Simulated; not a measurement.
### SrLaAlO4 (I4mm): from the cell to its phonons

The structure is tetragonal, space group I4mm (No. 107). The conventional cell has a = 3.753 Å, b = 3.753 Å, c = 12.414 Å, α = 90.00°, β = 90.00°, γ = 90.00°. Nearest to Sr lie 9 O at 2.44 to 2.67 Å. La has 9 O at 2.41 to 2.66 Å nearest. Al has 6 O at 1.88 to 2.06 Å nearest. Nearest to O lie 1 Al at 2.06 Å and 1 Sr at 2.44 Å and 4 La at 2.66 Å. Nearest to O lie 1 Al at 1.97 Å and 1 La at 2.41 Å and 4 Sr at 2.67 Å. O has 2 Al at 1.88 Å and 2 La at 2.54 Å and 2 Sr at 2.61 Å nearest. Farther neighbours and most contacts between anions are not listed.

```
Sr La Al O
1.0
    -1.87644    1.87644    6.20685
     1.87644   -1.87644    6.20685
     1.87644    1.87644   -6.20685
Sr La Al O
1 1 1 4
Cartesian
  0.0000 0.0000 7.9722
  0.0000 0.0000 4.4468
  0.0000 0.0000 0.0627
  0.0000 0.0000 10.4131
  0.0000 0.0000 2.0346
  0.0000 1.8764 6.1559
  1.8764 0.0000 6.1559
```

| Item | Value |
| --- | --- |
| method | DFT PBEsol, scalar-relativistic, plane waves, PAW; PAW set soft_1 |
| program | unnamed code |
| settings of one run | cutoff 420 eV, 8×8×8 k-mesh, fixed occupations, PAW set soft 1 |
| cost | 3 runs, 3.7 min in all on 4 threads of AMD EPYC 9R45, shared host (the runs of this entry) |
| notes | Spin-orbit coupling is left out, which can matter for the heavy elements here. The PAW files were made for PBE and serve the other functionals too. With the macroscopic field of the longitudinal modes the top of the zone-centre spectrum lies at 723 cm⁻¹, against 670 cm⁻¹ without it. These are harmonic frequencies at zero temperature: anharmonic shifts, linewidths and thermal expansion are left out. |
| space group after relaxation (within 0.01 Å) | I4mm |
| volume per atom | 12.5 Å³ |
| gap on the k-mesh | 3.01 eV |
| highest optical mode at the zone centre (no LO-TO term) | 670 cm⁻¹ |
| top of the zone-centre spectrum with the field | 723 cm⁻¹ |
| lowest optical zone-centre mode | 119 cm⁻¹ |
| mean high-frequency dielectric constant | 4.37 |
| mean static dielectric constant | 21.1 |
| largest Born charge (third of the trace) | 4.07 e |
| imaginary modes at Γ (the only wavevector solved) | none |

The structure is stable against zone-centre distortions, since no mode there is imaginary; other wavevectors were not solved, so zone-boundary instabilities are untested. Without the field, the optical modes at Γ span 119 to 670 cm⁻¹.

[Logs are printed without paths, hosts, clocks, repeated set-up lines and the standing remarks that a program may print on its own settings, such as how far it seeks lower states.]

[Hosts, paths, dates, database ids (printed as entryN), source tags and the programs' standing remarks are cut or masked in the printed files.]
